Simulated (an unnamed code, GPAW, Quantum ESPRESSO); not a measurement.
# Bands by layer and vacuum level of monolayer T-PtSe2

How far below the vacuum do the levels of monolayer T-PtSe2 lie, and where along the normal do they sit?

From the literature, measured:
- Band energy, valence band maximum of the first layer, energy below the Fermi level: 1.47 eV (scanning tunnelling spectroscopy; MBE-grown first layer on HOPG; 77 K; Relative to the Fermi level, which depends on substrate and doping; not an intrinsic band energy). “Precise Layer-Dependent Electronic Structure of MBE-Grown PtSe2”, 2021, arxiv:2105.03334.
- Work function, average local work function of 1H domains: 4.82 eV (STM I(z) spectroscopy; 1H domains in patterned 1H/1T monolayer on Pt(111); Local work function from STM I(z) spectra, averaged over small 1H domains in a patterned, Se-deficient 1H/1T film on Pt(111); free-standing 1H unstable.). “Intrinsically patterned two-dimensional materials for selective adsorption of molecules and nanoclusters”, 2020, arxiv:2004.02433.
- Band energy, conduction band minimum above the Fermi level, 1 ML: 0.24 eV (scanning tunnelling spectroscopy; MBE-grown monolayer islands on bilayer graphene; relative to Fermi level, set by substrate work function and charge transfer from graphene; average over islands). “Atomic-layer controlled THz Spintronic emission from Epitaxially grown Two dimensional PtSe2/ferromagnet heterostructures”, 2023, arxiv:2305.06895.

Program: unnamed code, Quantum ESPRESSO 7.5 and GPAW 26.7.0. Level of theory: DFT, PBEsol, plane-wave PAW, default files, scalar-relativistic, in the first sound run; inputs show where later runs differ. Results are calculated unless marked as measured.

The database entry behind the starting cell has ideal inner coordinates that were not refined, so it need not match the best structure at ambient conditions.

## Step 1: The structure

Symmetry: P-3m1, No. 164, trigonal system. Conventional cell: a = 3.724 Å, b = 3.724 Å, c = 5.062 Å, α = 90.00°, β = 90.00°, γ = 120.00°. Pt has 6 Se at 2.49 Å nearest. Nearest to Se lie 3 Pt at 2.49 Å. Farther neighbours and most contacts between anions are not listed.

## Step 2: The crystal that the slab is cut from

The crystal itself, as given and without relaxation, is the reference for what the surface changes.

input.yaml reads:

```yaml
crystal:
  lattice:
    - [3.724, 0.0, 0.0]
    - [-1.862, 3.2250786037, 0.0]
    - [0.0, 0.0, 5.062]
  atoms:
    - { symbol: Pt, position: [0.0, 0.0, 0.0] }
    - { symbol: Se, position: [0.6666666667, 0.3333333333, 0.75] }
    - { symbol: Se, position: [0.3333333333, 0.6666666667, 0.25] }
kpoints:
  mp_grid: { grid: [12, 12, 6] }
scf:
  occupations: { method: fermi_dirac, width: 0.02 }
  n_extra_bands: 12
hamiltonian:
  xc: pbesol
  pseudopotentials: { kind: paw }
output:
  forces: true
  stress: true
  efg: { contact_densities: true }
  dos:
    projected: true
    de: 0.05
    e_range: [-30, 12]
    nscf_kmesh: { grid: [12, 12, 8] }
```

Run with:

```
> dft run input.yaml --threads 4 --pin off --max-ram 12288MiB --backend cpu --events-out ev --progress --plain --runs-dir out
```

Numbers of over 12 decimals in the logs are rounded to 6 here.

The program printed:

```text
scf.n_extra_bands = 12 over 25 filled bands (N_el = 50.0): the run solves 37 bands
Pt: output.efg is read without spin–orbit coupling, which moves field gradients at and beside such atoms by some per cent and up to a factor of two; PAW files take it under magnetization.noncollinear and magnetization.spin_orbit
Engine: dft, x86_64-unknown-linux-gnu
Pseudopotentials: kind: paw
Pseudopotential: Pt, paw, valence charge 18, recommended cutoff 420 eV (normal), Pt.paw
Pseudopotential: Se, paw, valence charge 16, recommended cutoff 420 eV (normal), Se.paw
Functional definition: PBEsol
  exchange = pbesol_x
  correlation = pbesol_c
Crystal: 3 atoms, lattice volume = 60.796 Å³
Basis set: ecut = 420 eV, 1205 PW (Γ), exchange–correlation on 50×50×72 points (8 copies of the dense FFT grid, shifted against one another)
Bands: 37, of which v1, the nominal top of the filled ones, is band 25 counted from 1 (24 counted from 0)
Symmetry: 12 space group operations
Space group: P-3m1 (ITA 164), of the structure as read, at distance tolerance 3.9e-5 Å
k-points: 100 of 864
Non-local potential: Pt, projectors of the file, l = 0: 3, l = 1: 2, l = 2: 2, l = 3: 1
Non-local potential: Se, projectors of the file, l = 0: 2, l = 1: 2, l = 2: 3, l = 3: 1
PAW form: soft (Blöchl's): semilocal exchange-correlation on the pseudo side does not see the compensation charge
PAW frozen core: Pt, regenerated for the run's functional, and the local potential with it (the file was generated under x = pbe(κ = 0.804, μ = 0.219515), c = pbe(β = 0.066725))
PAW frozen core: Se, regenerated for the run's functional, and the local potential with it (the file was generated under x = pbe(κ = 0.804, μ = 0.219515), c = pbe(β = 0.066725))
PAW one-centre angular grid: Pt, 590 points (default); XC on 64 Gauss nodes
PAW one-centre angular grid: Se, 590 points (default); XC on 64 Gauss nodes
Initial density: superposition of atomic densities (neutral atoms: chi_scale 0, normalization atom), corrected by the library's trained network
Initial wavefunctions: pseudopotential atomic-orbital guess
Functional: x = pbesol(κ = 0.804, μ = 0.123457), c = pbesol(β = 0.046)
SCF iter   1: F=—  HF=-23233.451145 eV  |F-HF|=—  |Δ(HF+E_count)|=         —  Δρ=3.46e-3  dr2=6.73e-3  ethr=1.77e-3  ⟨swp⟩=6.0  Hψ=15777  notcnv=0  defer=23
preconditioner: auto → LDOS  [metal: Δε(μ)=0.047 eV  Ē_g=14.372 eV  σ=0.020 eV  W_gap=0.43  n_scr=22 (ndim 8)  ℏωp=22.3 eV  f_vac=0.035  D(μ)=0.88/eV (n_scr^D=2)  β→1.0]
SCF iter   2: F=—  HF=-23233.452028 eV  |F-HF|=—  |Δ(HF+E_count)|=   8.84e-4  Δρ=1.99e-3  dr2=3.01e-3  ethr=1.35e-5  ⟨swp⟩=2.0  Hψ=7588  notcnv=0  defer=512
SCF iter   3: F=—  HF=-23233.450529 eV  |F-HF|=—  |Δ(HF+E_count)|=   1.50e-3  Δρ=3.33e-4  dr2=9.20e-5  ethr=6.02e-6  ⟨swp⟩=2.0  Hψ=6276  notcnv=0  defer=512
SCF iter   4: F=—  HF=-23233.450511 eV  |F-HF|=—  |Δ(HF+E_count)|=   1.76e-5  Δρ=8.82e-5  dr2=4.95e-6  ethr=1.84e-7  ⟨swp⟩=3.0  Hψ=5375  notcnv=0  defer=512
SCF iter   5: F=—  HF=-23233.450513 eV  |F-HF|=—  |Δ(HF+E_count)|=   1.78e-6  Δρ=1.73e-5  dr2=1.45e-7  ethr=9.90e-9  ⟨swp⟩=2.0  Hψ=4277  notcnv=0  defer=512
SCF iter   6: F=-23233.450513 eV  HF=-23233.450513 eV  |F-HF|=1.56e-10  |Δ(HF+E_count)|=   1.25e-7  Δρ=5.07e-6  dr2=1.89e-8  ethr=2.00e-10  ⟨swp⟩=8.3  Hψ=18021  notcnv=0
SCF 1 converged in 6 iterations: F = -23233.450513 eV  dr2 = 1.89e-8
  greatest PAW one-centre occupation: 1.000 electrons in one spin orbital (limit 2), on the Pt atom at site 0 (counted from 0), in its partial waves of l = 0
NSCF: frozen V_eff on 131 k-points
SCF converged after 6 iterations
Free energy (F): -23233.450513 eV
Harris-Foulkes:  -23233.450513 eV  (|F-HF|=1.56e-10)
Internal energy: -23233.449275 eV  (E = F + TS)
E sigma→0 (E₀):  -23233.449894 eV
Entropy (-TS):   -0.001238 eV (-0.413 meV/atom)
Fermi energy:    13.219140 eV
--- Per-component energies (eV) ---
  E_band       = -966.402660
  E_kinetic    = 875.705966
  E_local      = -6799.617631  (includes V_loc(G=0)·N_el)
  E_nonlocal   = -980.919430
  E_hartree    = 3148.279753
  E_xc         = -467.708375
  E_vxc        = -499.575395  (∫ρ·V_xc dr)
  E_paw        = -13053.557074  (= ΣΔE_a)
  E_vpaw       = 141.442088  (= ΣTr[D̂ρ^β])
  E_aug_tail   = -0.001001  (compensation charges beyond the density's cutoff)
  E_ewald      = -5957.935364
  E_core_change = 2.303882  (= ΣΔE_core)
  E_smearing   = -0.001238  (= −TS)
  E_closure    = -0.000000  (closes the sum)
  Σ components = -23233.450513   (vs F -23233.450513, Δ=0.00e0)
--- Forces (eV/Å), atoms counted from 1 ---
  atom   1  Pt    -0.00000000    -0.00000000     0.00000000
  atom   2  Se     0.00000000    -0.00000000    -0.30287075
  atom   3  Se    -0.00000000     0.00000000     0.30287075
  max |Σ_I F_I| component: 4.21e-30 eV/Å
--- Stress (GPa, compression-positive) ---
        2.628165      -0.000000      -0.000000
       -0.000000       2.628165       0.000000
       -0.000000       0.000000       1.144803
  P = ⅓ Tr σ = 2.1337 GPa (21.337 kbar)
--- PAW observables at the nuclei: V_zz in 10²¹ V/m², potentials from the cell's mean, atoms counted from 1 ---
  atom   1  Pt V_zz =    +9.027500   η = 0.0000   by run symmetry: allowed
            electrostatic potential = -16114.410527 V   contact ρ = 12069400.148854 e/Å³
  atom   2  Se V_zz =    -5.024186   η = 0.0000   by run symmetry: allowed
            electrostatic potential = -4714.705005 V   contact ρ = 262409.394612 e/Å³
  atom   3  Se V_zz =    -5.024186   η = 0.0000   by run symmetry: allowed
            electrostatic potential = -4714.705005 V   contact ρ = 262409.394612 e/Å³
--- Band table (eV; the first three rows and the last of 100) ---
  k-point 0: bands = [... 21 lower, 10.5849, 12.1030, 12.1030, 13.5809, 14.6315, 14.6315, 16.6642, 17.2620, ... 8 higher]
  k-point 1: bands = [... 21 lower, 10.5597, 11.9805, 11.9805, 12.9372, 14.8420, 14.8420, 16.8799, 17.9091, ... 8 higher]
  k-point 2: bands = [... 21 lower, 10.4175, 11.7653, 11.7653, 11.8835, 15.2632, 15.2632, 17.4647, 18.9515, ... 8 higher]
  k-point 99: bands = [... 21 lower, 8.9445, 9.4888, 10.6527, 10.6527, 15.1735, 15.1735, 19.6958, 20.3827, ... 8 higher]
```

Elapsed: 10 s, on 4 threads of Intel Xeon at 2.70GHz, shared host; peak memory 0.57 GiB; 32 s of CPU time.

The column dr2 measures how far the density is from self-consistency, as an energy; F and HF (Harris–Foulkes) agree once it is small.

Numbers from this step:

- free energy: -23233.4505 eV
- energy at zero smearing: -23233.4499 eV
- smearing term TS: 0.001238 eV
- Fermi energy: 13.22 eV
- symmetry operations: 12
- pressure: 2.134 GPa
- zero of energy: Fermi level
- share of occupied states in no projected shell: 0.0093 of the occupied states in the window
- DOS at the Fermi level: 0.2828 states/eV/cell

The DOS has structure finer than the step of the table below, so its rows give means over 1 eV, whole bins alone (the curve runs from -17.2 to 12.0 eV). Peaks (eV: height): total -13.6: 5.21, -6.2: 5.12, -4.5: 4.74, -3.5: 7.12; Se 4p -6.2: 2.18, -5.7: 2.00, -1.9: 2.13, 1.5: 2.23; Pt 5d -6.2: 2.79, -4.5: 2.91, -3.5: 5.66, 1.5: 0.840; Pt 6s -7.0: 0.334, -5.7: 0.207, -3.4: 0.336, 4.6: 0.775; Se 4s -13.6: 4.59.

* holds the states left over by the projection beside any projected weight of its own. Table of DOS by E, zero at the Fermi level; means over each step; values in states/eV/cell:

```tsv
E (eV)	total	Se 4p	Pt 5d	Pt 6s	Se 4s	Pt 6p*
-16	0.0516	0.00101	2.6e-4	0.0166	0.0336	2.0e-5
-15	0.718	0.0356	0.00881	0.159	0.513	0.00122
-14	2.66	0.0750	0.202	0.0872	2.29	0.00569
-13	0.567	0.00863	0.0464	0.00165	0.508	9.3e-4
-12	0	0	0	0	0	0
-11	0	0	0	0	0	0
-10	0	0	0	0	0	0
-9	0	0	0	0	0	0
-8	0.0823	0.0481	0.0190	0.0131	0.00160	5.1e-4
-7	1.99	1.10	0.641	0.184	0.0474	0.0150
-6	3.76	1.68	1.85	0.0999	0.100	0.0308
-5	2.71	1.03	1.49	0.0613	0.0996	0.0301
-4	2.47	0.606	1.76	0.0430	0.0378	0.0253
-3	3.10	1.20	1.69	0.0947	0.0673	0.0446
-2	2.56	1.65	0.794	0.0172	0.0447	0.0551
-1	1.13	0.873	0.201	0.00666	0.0202	0.0303
0	0.752	0.471	0.218	0.00422	0.0365	0.0219
1	2.16	1.38	0.617	0.0173	0.0568	0.0868
2	1.28	0.888	0.330	0.00631	0.0171	0.0394
3	4.1e-5	0	0	0	0	4.0e-5
4	0.570	0.132	0.0112	0.185	0.0134	0.228
5	1.68	0.339	0.0258	0.459	0.0456	0.814
6	1.31	0.116	0.0116	0.196	0.0255	0.964
7	1.46	0.0402	0.00810	0.0624	0.00774	1.35
8	2.22	0.0552	0.0107	0.0586	0.00715	2.09
9	2.04	0.0575	0.00885	0.0686	0.00513	1.90
10	2.21	0.0427	0.00924	0.0561	0.00375	2.10
11	1.68	0.0166	0.00625	0.0240	0.00171	1.63
```

This run's widths, added to any smearing of the DOS itself: Gaussian 0.1 eV, Lorentzian 0.2 eV. Table of intensity by binding energy, zero at the Fermi level; values in % of the maximum within 13 eV:

```tsv
binding energy (eV)	21.2 eV	150 eV	1486.7 eV	5414.7 eV	8047.8 eV
-1.0	0.636	0.781	0.544	0.511	0.513
-0.5	0.975	1.21	0.809	0.749	0.750
0.0	3.00	3.99	2.26	1.98	1.98
0.5	9.70	12.9	7.22	6.32	6.31
1.0	15.1	19.6	11.5	10.1	10.1
1.5	32.7	41.8	25.0	22.1	22.0
2.0	46.5	56.6	37.9	34.7	34.5
2.5	46.3	53.2	40.0	37.6	37.3
3.0	44.6	50.6	40.3	38.8	38.9
3.5	96.4	96.2	96.2	96.2	96.2
4.0	32.5	33.5	31.5	31.1	31.0
4.5	75.4	80.2	72.8	71.8	71.7
5.0	52.7	59.1	49.4	48.3	48.5
5.5	39.1	46.1	36.0	35.1	35.5
6.0	68.0	75.6	62.6	60.5	60.5
6.5	54.0	61.0	48.2	46.0	46.0
7.0	35.4	44.4	30.2	28.9	29.7
7.5	11.7	15.0	9.92	9.56	9.90
8.0	2.28	2.87	2.05	2.00	2.05
8.5	1.19	1.54	1.12	1.10	1.14
9.0	0.786	1.10	0.776	0.782	0.815
9.5	0.573	0.891	0.604	0.625	0.663
10.0	0.442	0.803	0.511	0.548	0.594
10.5	0.354	0.798	0.469	0.525	0.584
11.0	0.291	0.881	0.472	0.556	0.638
11.5	-	1.10	0.534	0.666	0.788
12.0	-	1.63	0.717	0.947	1.15
12.5	-	3.19	1.30	1.80	2.23
13.0	-	16.4	6.20	8.96	11.3
13.5	-	92.0	35.4	50.8	63.9
14.0	-	84.9	32.3	46.6	58.9
14.5	-	35.2	12.9	19.1	24.5
15.0	-	22.8	8.21	12.5	16.2
15.5	-	10.5	3.80	5.84	7.62
16.0	-	1.92	0.743	1.08	1.38
16.5	-	0.958	0.391	0.545	0.682
17.0	-	0.632	0.268	0.364	0.450
```

Maxima picked by a test of local sharpness, so broad peaks and shoulders can be missing; peaks within 0.45 eV of a curve's cut are left out. Valence peaks, by row:

```tsv
photon energy (eV)	binding energy (eV)	height (% of the maximum within 13 eV)	main shell	its share (%)
21.2	6.8	45.57	Pt 5d	55.55
21.2	6.25	77.83	Pt 5d	67.51
21.2	4.6	78.02	Pt 5d	75.52
21.2	3.5	100	Pt 5d	85.78
21.2	2.6	47.87	Pt 5d	58.96
21.2	2	46.77	Se 4p	53.28
150	13.7	128.7	Se 4s	93.11
150	6.8	54.43	Se 4p	53.21
150	6.25	84.98	Pt 5d	54.16
150	4.6	84.53	Pt 5d	61.05
150	3.45	100	Pt 5d	74.22
150	2.6	54.53	Se 4p	51.57
150	2	57.03	Se 4p	62.78
1487	13.7	49.48	Se 4s	81.63
1487	6.8	39.65	Pt 5d	67.12
1487	6.25	70.92	Pt 5d	77.89
1487	4.6	74.98	Pt 5d	82.61
1487	3.5	100	Pt 5d	90.16
1487	2.6	41.67	Pt 5d	71.2
1487	2	38.15	Pt 5d	59.99
5415	13.7	70.94	Se 4s	87.06
5415	6.8	37.79	Pt 5d	71.17
5415	6.2	68.28	Pt 5d	82.05
5415	4.55	73.84	Pt 5d	85.47
5415	3.5	100	Pt 5d	91.11
5415	2.6	39.28	Pt 5d	76.34
5415	2.05	34.92	Pt 5d	67.09
8048	13.7	89.37	Se 4s	89.65
8048	6.8	38.15	Pt 5d	69.78
8048	6.2	67.97	Pt 5d	81.6
8048	4.6	73.94	Pt 5d	83.79
8048	3.5	100	Pt 5d	90.2
8048	2.6	39.03	Pt 5d	76.05
8048	2.05	34.72	Pt 5d	66.79
```

The spectra weight each projected shell by its atomic cross section (Dirac–Hartree–Slater) and angular factor, for linear light with the analyser at 54.7° from the polarisation. Broadening, on top of any smearing of the DOS itself: a Gaussian of 0.1 eV and a Lorentzian of 0.2 eV plus 0 times the binding energy (full widths), Fermi edge at 77 K. Curves are cut 10 eV under the photon energy, above any shell that the free atom's threshold puts out of reach, or at the lower edge of the window: 11.2 eV at 21.2 eV, 17.2 eV at 150 eV, 17.2 eV at 1486.7 eV, 17.2 eV at 5414.7 eV and 17.2 eV at 8047.8 eV. Dipole terms alone, which is rough above 3 keV; no background, satellites or final-state effects.

Share of each shell in the spectrum's area (%), by photon energy:

```tsv
shell	21.2 eV	150 eV	1486.7 eV	5414.7 eV	8047.8 eV
Pt 6s	0.1	0.9	0.7	1.5	2.2
Pt 5d	64.1	37.4	65.5	63.9	59.9
Se 4s	0.0	28.1	13.8	20.4	25.1
Se 4p	35.7	33.6	19.9	13.9	12.7
```

The DOS rests on a finite mesh, so a small value at the Fermi level is uncertain. At the Fermi level the DOS is 0.28 states/eV a cell, and on the broadened curves Se 4p holds 70 % of the total there.

[end of part 1 of 9]

[Logs are printed without paths, hosts, clocks, repeated set-up lines and the standing remarks that a program may print on its own settings, such as how far it seeks lower states.]

[Hosts, paths, dates, database ids (printed as entryN), source tags and the programs' standing remarks are cut or masked in the printed files.]

[Maps of the electrostatic potential energy from the unnamed code leave out the sawtooth potential of an applied field or a dipole correction, so their vacuum need not be flat; work functions include it.]
